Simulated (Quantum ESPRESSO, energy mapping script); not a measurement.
# NaFeO2: exchange couplings from total energies

Wanted: the magnetic order of NaFeO2, its couplings and an estimate of its ordering temperature, by PBE+U (3.38 eV), QE, GBRV.

Calculated with Quantum ESPRESSO 7.5; PBE with U = 3.38 eV on Fe d, ortho-atomic projectors; plane waves, U on orthogonalised atomic orbitals unless named otherwise, collinear spin, no spin–orbit coupling.

Report form: the programs' logs are mostly left out.

The database entry behind the starting cell differs from later determinations by our own check (an axis about 1.0 % short against later determinations), so it need not match the best structure at ambient conditions.

## (1) The structure

Symmetry: R-3m, No. 166, trigonal system. Conventional cell: a = 3.019 Å, b = 3.019 Å, c = 15.934 Å, α = 90.00°, β = 90.00°, γ = 120.00°. Nearest to Na lie 6 O at 2.49 Å. Nearest to Fe lie 6 O at 1.95 Å. Nearest to O lie 3 Fe at 1.95 Å and 3 Na at 2.49 Å. Farther neighbours and most contacts between anions are not listed.

The U corrects the self-interaction that lets semilocal functionals spread d and f electrons too far. Its value here is typed, not computed. These runs use Quantum ESPRESSO.

## (2) Run 1 (parallel; cell A, 8 atoms)

The parallel order is the zero of energy for this cell and mesh.

The potential files are GBRV's for PBE; pw.x takes the functional from them. The tables below number the atoms in the order of the source structure, while pw.in lists the atoms with a U first.

Contents of pw.in:

```
&control
  calculation = 'scf'
  prefix = 'pw'
  outdir = './tmp/'
  pseudo_dir = './pseudo/'
  verbosity = 'low'
/
&system
  ibrav = 0
  nat = 8
  ntyp = 3
  ecutwfc = 45
  ecutrho = 360
  nbnd = 55
  occupations = 'smearing'
  smearing = 'fd'
  degauss = 0.00367493
  nspin = 2
  starting_magnetization(1) = 0.2500
/
&electrons
  conv_thr = 2.0e-08
  electron_maxstep = 120
  mixing_beta = 0.3
  mixing_mode = 'plain'
/
ATOMIC_SPECIES
  Fe 55.8450 Fe.upf
  Na 22.9898 Na.upf
  O 15.9990 O.upf
CELL_PARAMETERS angstrom
  -1.50936887 2.61430357 0.00000000
  -4.52810662 -2.61430357 0.00000000
  1.50936887 0.87143452 5.31135646
ATOMIC_POSITIONS crystal
  Fe 0.50000000 0.00000000 0.50000000
  Fe 0.00000000 0.50000000 0.50000000
  Na 0.50000000 0.50000000 0.00000000
  Na 0.00000000 0.00000000 0.00000000
  O 0.50000000 0.27800000 0.33400000
  O 0.00000000 0.77800000 0.33400000
  O 0.50000000 0.72200000 0.66600000
  O 0.00000000 0.22200000 0.66600000
K_POINTS automatic
  7 4 4 0 0 0
HUBBARD {ortho-atomic}
U Fe-3d 3.38
```

On the command line:

```sh
> OMP_NUM_THREADS=1 mpirun -n 4 pw.x -nk 4 -in pw.in > pw.out
```

Wall time 82 s (4 MPI ranks of Arm Neoverse V1, shared host); peak memory 0.71 GiB.

Spin moment in the sphere by atom:

```
atom  spin moment in the sphere (μB)
 Na1                            0.01
 Na2                            0.01
 Fe3                            3.90
 Fe4                            3.90
  O5                            0.31
  O6                            0.31
  O7                            0.31
  O8                            0.31
```

The run ends ferromagnetic.

## (3) Order 2: compensated +−, cell A of 8 atoms

This order reverses 4 of the 6 neighbours at 3.02 Å and 4 of the 6 neighbours at 5.59 Å, counted for an average magnetic atom.

pw.in: that of step 2 with these lines changed.

```diff
@@ -10,6 +10,6 @@
   nat = 8
-  ntyp = 3
+  ntyp = 4
   ecutwfc = 45
   ecutrho = 360
-  nbnd = 55
+  nbnd = 50
   occupations = 'smearing'
@@ -19,2 +19,3 @@
   starting_magnetization(1) = 0.2500
+  starting_magnetization(2) = -0.2500
 /
@@ -27,3 +28,4 @@
 ATOMIC_SPECIES
-  Fe 55.8450 Fe.upf
+  Fe1 55.8450 Fe.upf
+  Fe2 55.8450 Fe.upf
   Na 22.9898 Na.upf
@@ -35,4 +37,4 @@
 ATOMIC_POSITIONS crystal
-  Fe 0.50000000 0.00000000 0.50000000
-  Fe 0.00000000 0.50000000 0.50000000
+  Fe1 0.50000000 0.00000000 0.50000000
+  Fe2 0.00000000 0.50000000 0.50000000
   Na 0.50000000 0.50000000 0.00000000
@@ -46,2 +48,3 @@
 HUBBARD {ortho-atomic}
-U Fe-3d 3.38
+U Fe1-3d 3.38
+U Fe2-3d 3.38
```

Run time: 74 s. Hardware: 4 MPI ranks; peak memory 0.86 GiB.

Spin moment in the sphere by atom:

```
atom  spin moment in the sphere (μB)
 Na1                            0.01
 Na2                           -0.01
 Fe3                            3.83
 Fe4                           -3.83
  O5                           -0.09
  O6                            0.09
  O7                           -0.09
  O8                            0.09
```

The run ends antiferromagnetic, 118.91 meV a magnetic atom below the parallel order of its cell.

## (4) Parallel start in cell B (8 atoms)

A new cell needs its own zero of energy.

This run holds the same structure in another cell (α 108.2 → 99.0°, β 90.0 → 105.7°).

Contents of pw.in:

```
&control
  calculation = 'scf'
  prefix = 'pw'
  outdir = './tmp/'
  pseudo_dir = './pseudo/'
  verbosity = 'low'
/
&system
  ibrav = 0
  nat = 8
  ntyp = 3
  ecutwfc = 45
  ecutrho = 360
  nbnd = 55
  occupations = 'smearing'
  smearing = 'fd'
  degauss = 0.00367493
  nspin = 2
  starting_magnetization(1) = 0.2500
/
&electrons
  conv_thr = 2.0e-08
  electron_maxstep = 120
  mixing_beta = 0.3
  mixing_mode = 'plain'
/
ATOMIC_SPECIES
  Fe 55.8450 Fe.upf
  Na 22.9898 Na.upf
  O 15.9990 O.upf
CELL_PARAMETERS angstrom
  -3.01873774 0.00000000 0.00000000
  0.00000000 5.22860715 0.00000000
  1.50936887 -0.87143452 -5.31135646
ATOMIC_POSITIONS crystal
  Fe 0.25000000 0.75000000 0.50000000
  Fe 0.75000000 0.25000000 0.50000000
  Na 0.00000000 0.00000000 0.00000000
  Na 0.50000000 0.50000000 0.00000000
  O 0.83300000 0.61100000 0.66600000
  O 0.33300000 0.11100000 0.66600000
  O 0.66700000 0.88900000 0.33400000
  O 0.16700000 0.38900000 0.33400000
K_POINTS automatic
  7 4 7 0 0 0
HUBBARD {ortho-atomic}
U Fe-3d 3.38
```

Wall time 2 min (4 MPI ranks); peak memory 0.96 GiB; 7.9 min of CPU time.

The run ends ferromagnetic. For each magnetic atom its energy differs from the parallel run of the first cell by 0.01 meV, an error that one common reference would have brought in.

## (5) Run 4 (compensated +−; cell B, 8 atoms)

This order reverses 4 of the 6 neighbours at 3.02 Å and 2 of the 6 neighbours at 5.59 Å, counted for an average magnetic atom.

pw.in: that of step 4 with these lines changed.

```diff
@@ -10,6 +10,6 @@
   nat = 8
-  ntyp = 3
+  ntyp = 4
   ecutwfc = 45
   ecutrho = 360
-  nbnd = 55
+  nbnd = 50
   occupations = 'smearing'
@@ -19,2 +19,3 @@
   starting_magnetization(1) = 0.2500
+  starting_magnetization(2) = -0.2500
 /
@@ -27,3 +28,4 @@
 ATOMIC_SPECIES
-  Fe 55.8450 Fe.upf
+  Fe1 55.8450 Fe.upf
+  Fe2 55.8450 Fe.upf
   Na 22.9898 Na.upf
@@ -35,4 +37,4 @@
 ATOMIC_POSITIONS crystal
-  Fe 0.25000000 0.75000000 0.50000000
-  Fe 0.75000000 0.25000000 0.50000000
+  Fe1 0.25000000 0.75000000 0.50000000
+  Fe2 0.75000000 0.25000000 0.50000000
   Na 0.00000000 0.00000000 0.00000000
@@ -46,2 +48,3 @@
 HUBBARD {ortho-atomic}
-U Fe-3d 3.38
+U Fe1-3d 3.38
+U Fe2-3d 3.38
```

Run time: 2 min. Hardware: 4 MPI ranks; peak memory 0.8 GiB.

The run ends antiferromagnetic, 119.71 meV a magnetic atom below the parallel order of its cell.

## (6) Parallel start in cell C (8 atoms)

This run holds the same structure in another cell (b 5.229 → 3.019 Å, c 5.590 → 10.765 Å, α 99.0 → 81.9°, β 105.7 → 81.9°, γ 90.0 → 60.0°).

Contents of pw.in:

```
&control
  calculation = 'scf'
  prefix = 'pw'
  outdir = './tmp/'
  pseudo_dir = './pseudo/'
  verbosity = 'low'
/
&system
  ibrav = 0
  nat = 8
  ntyp = 3
  ecutwfc = 45
  ecutrho = 360
  nbnd = 55
  occupations = 'smearing'
  smearing = 'fd'
  degauss = 0.00367493
  nspin = 2
  starting_magnetization(1) = 0.2500
/
&electrons
  conv_thr = 2.0e-08
  electron_maxstep = 120
  mixing_beta = 0.3
  mixing_mode = 'plain'
/
ATOMIC_SPECIES
  Fe 55.8450 Fe.upf
  Na 22.9898 Na.upf
  O 15.9990 O.upf
CELL_PARAMETERS angstrom
  1.50936887 -2.61430357 0.00000000
  3.01873774 0.00000000 0.00000000
  1.50936887 -0.87143452 10.62271293
ATOMIC_POSITIONS crystal
  Fe 0.75000000 0.75000000 0.75000000
  Fe 0.25000000 0.25000000 0.25000000
  Na 0.00000000 0.00000000 0.00000000
  Na 0.50000000 0.50000000 0.50000000
  O 0.61100000 0.61100000 0.16700000
  O 0.11100000 0.11100000 0.66700000
  O 0.88900000 0.88900000 0.33300000
  O 0.38900000 0.38900000 0.83300000
K_POINTS automatic
  8 8 8 0 0 0
HUBBARD {ortho-atomic}
U Fe-3d 3.38
```

Elapsed: 2.1 min, on 4 MPI ranks; peak memory 0.87 GiB; 8.5 min of CPU time.

The run ends ferromagnetic. For each magnetic atom its energy differs from the parallel run of the first cell by -0.04 meV, an error that one common reference would have brought in.

## (7) Order 6: compensated +−, cell C of 8 atoms

This order reverses 0 of the 6 neighbours at 3.02 Å and 6 of the 6 neighbours at 5.59 Å, counted for an average magnetic atom.

pw.in: that of step 6 with these lines changed.

```diff
@@ -10,6 +10,6 @@
   nat = 8
-  ntyp = 3
+  ntyp = 4
   ecutwfc = 45
   ecutrho = 360
-  nbnd = 55
+  nbnd = 50
   occupations = 'smearing'
@@ -19,2 +19,3 @@
   starting_magnetization(1) = 0.2500
+  starting_magnetization(2) = -0.2500
 /
@@ -27,3 +28,4 @@
 ATOMIC_SPECIES
-  Fe 55.8450 Fe.upf
+  Fe1 55.8450 Fe.upf
+  Fe2 55.8450 Fe.upf
   Na 22.9898 Na.upf
@@ -35,4 +37,4 @@
 ATOMIC_POSITIONS crystal
-  Fe 0.75000000 0.75000000 0.75000000
-  Fe 0.25000000 0.25000000 0.25000000
+  Fe1 0.75000000 0.75000000 0.75000000
+  Fe2 0.25000000 0.25000000 0.25000000
   Na 0.00000000 0.00000000 0.00000000
@@ -46,2 +48,3 @@
 HUBBARD {ortho-atomic}
-U Fe-3d 3.38
+U Fe1-3d 3.38
+U Fe2-3d 3.38
```

The job ended after 2.3 min (4 MPI ranks; peak memory 0.92 GiB).

The run ends antiferromagnetic, 1.74 meV a magnetic atom below the parallel order of its cell.

## (8) Mapping onto a Heisenberg model

Each energy difference is a sum of couplings weighted by the pairs that the order reverses. A few near shells are fitted to the differences by least squares. Energies are those extrapolated to zero occupation width, not the free energies F.

Energies from the parallel order of the same cell:

```
                   order  atoms  energy (meV a magnetic atom)  moments (μB)  moments kept as typed  opposed neighbours at 3.02, 5.59 Å
      parallel in cell A      8                          0.00          3.90                    yes                                0, 0
compensated +− in cell A      8                       -118.91          3.83                    yes                                4, 4
      parallel in cell B      8                          0.00          3.90                    yes                                0, 0
compensated +− in cell B      8                       -119.71          3.83                    yes                                4, 2
      parallel in cell C      8                          0.00          3.90                    yes                                0, 0
compensated +− in cell C      8                         -1.74          3.90                    yes                                0, 6
```

Fitted to E = −Σ J e·e over ordered pairs of unit vectors (J > 0 favours parallel moments):

```
 pair  distance (Å)  neighbours  J (meV)
Fe–Fe          3.02           6    -14.8
Fe–Fe          5.59           6   -0.127
```

These orders cannot tell some unfitted shells from fitted ones: the value at 3.02 Å holds J(3.02) + J(5.23) + 2 J(7.99) and the value at 5.59 Å holds J(5.59) + 2 J(7.03); other unfitted shells add to the values wholly or in part. No temperature is drawn.

Adding the shell at 6.35 Å gives -15, -0.058 and -0.086 meV, an exact solve that tests nothing.

The script's first fit took in one more shell; these couplings were computed anew from the same energies.

Limits of this fit: it ranks the two lowest orders otherwise than their energies do.

## (9) Beside the first set of runs

The first set of orders, under PBE+U (4.5 eV), QE, GBRV, took 42 min of CPU time summed over its finished orders (seed run apart), these 44 min.

```
        quantity  this set  first set
J at 3.02 Å, meV     -14.8      -11.3
J at 5.59 Å, meV    -0.127     -0.103
```

The coupling that led in the first set goes from -11.3 to -14.8 meV.

## (10) What came out

```yaml
lowest_order_tried: compensated +− in cell B
largest_fitted_value_a_combination_of_shells_fe_fe_at_3p02_a: -14.8 meV
```

In words: Of the orders tried, NaFeO2 prefers the order “compensated +− in cell B” under PBE+U (3.38 eV), QE, GBRV, with 4 of 6 neighbours at 3.02 Å and 2 of 6 neighbours at 5.59 Å opposed. Orders that were not tried, spirals among them, may lie lower. The coupling at 3.02 Å is 1.3 times that of the first set, at 1.0 times the CPU time. The largest fitted value is -15 meV, at 3.02 Å. It is a combination of shells that these orders cannot split, so neither its size nor its sign can be laid on that pair alone. The orders also reverse pairs at 5.23 and 6.35 Å, which are not fitted, so the fitted values hold their part too. No fitted order reverses the pairs at 6.04 Å, so their coupling is unknown and is set to zero in the model. With 3 differences for 2 couplings the fit misses by 0.65 meV at most, a small part of the spread. Taking in the shell at 6.35 Å as well gives -15, -0.058 and -0.086 meV. The shorter fit, which has an equation to spare, is the one used. In the fitted orders moments change by up to 1.8 % against the parallel run of the same cell, so their size stays put. With a near shell that the orders cannot separate, no temperature is given.

[Logs and program files are shortened in this print: banners, set-up blocks, solver, clock and traceback lines can be left out without a mark of their own.]

[Logs are printed without paths, hosts, clocks, repeated set-up lines and the standing remarks that a program may print on its own settings, such as how far it seeks lower states.]

[Hosts, paths, dates, database ids (printed as entryN), source tags and the programs' standing remarks are cut or masked in the printed files.]

[Where a cell is said to come from a database of computed structures, the database is the Materials Project.]
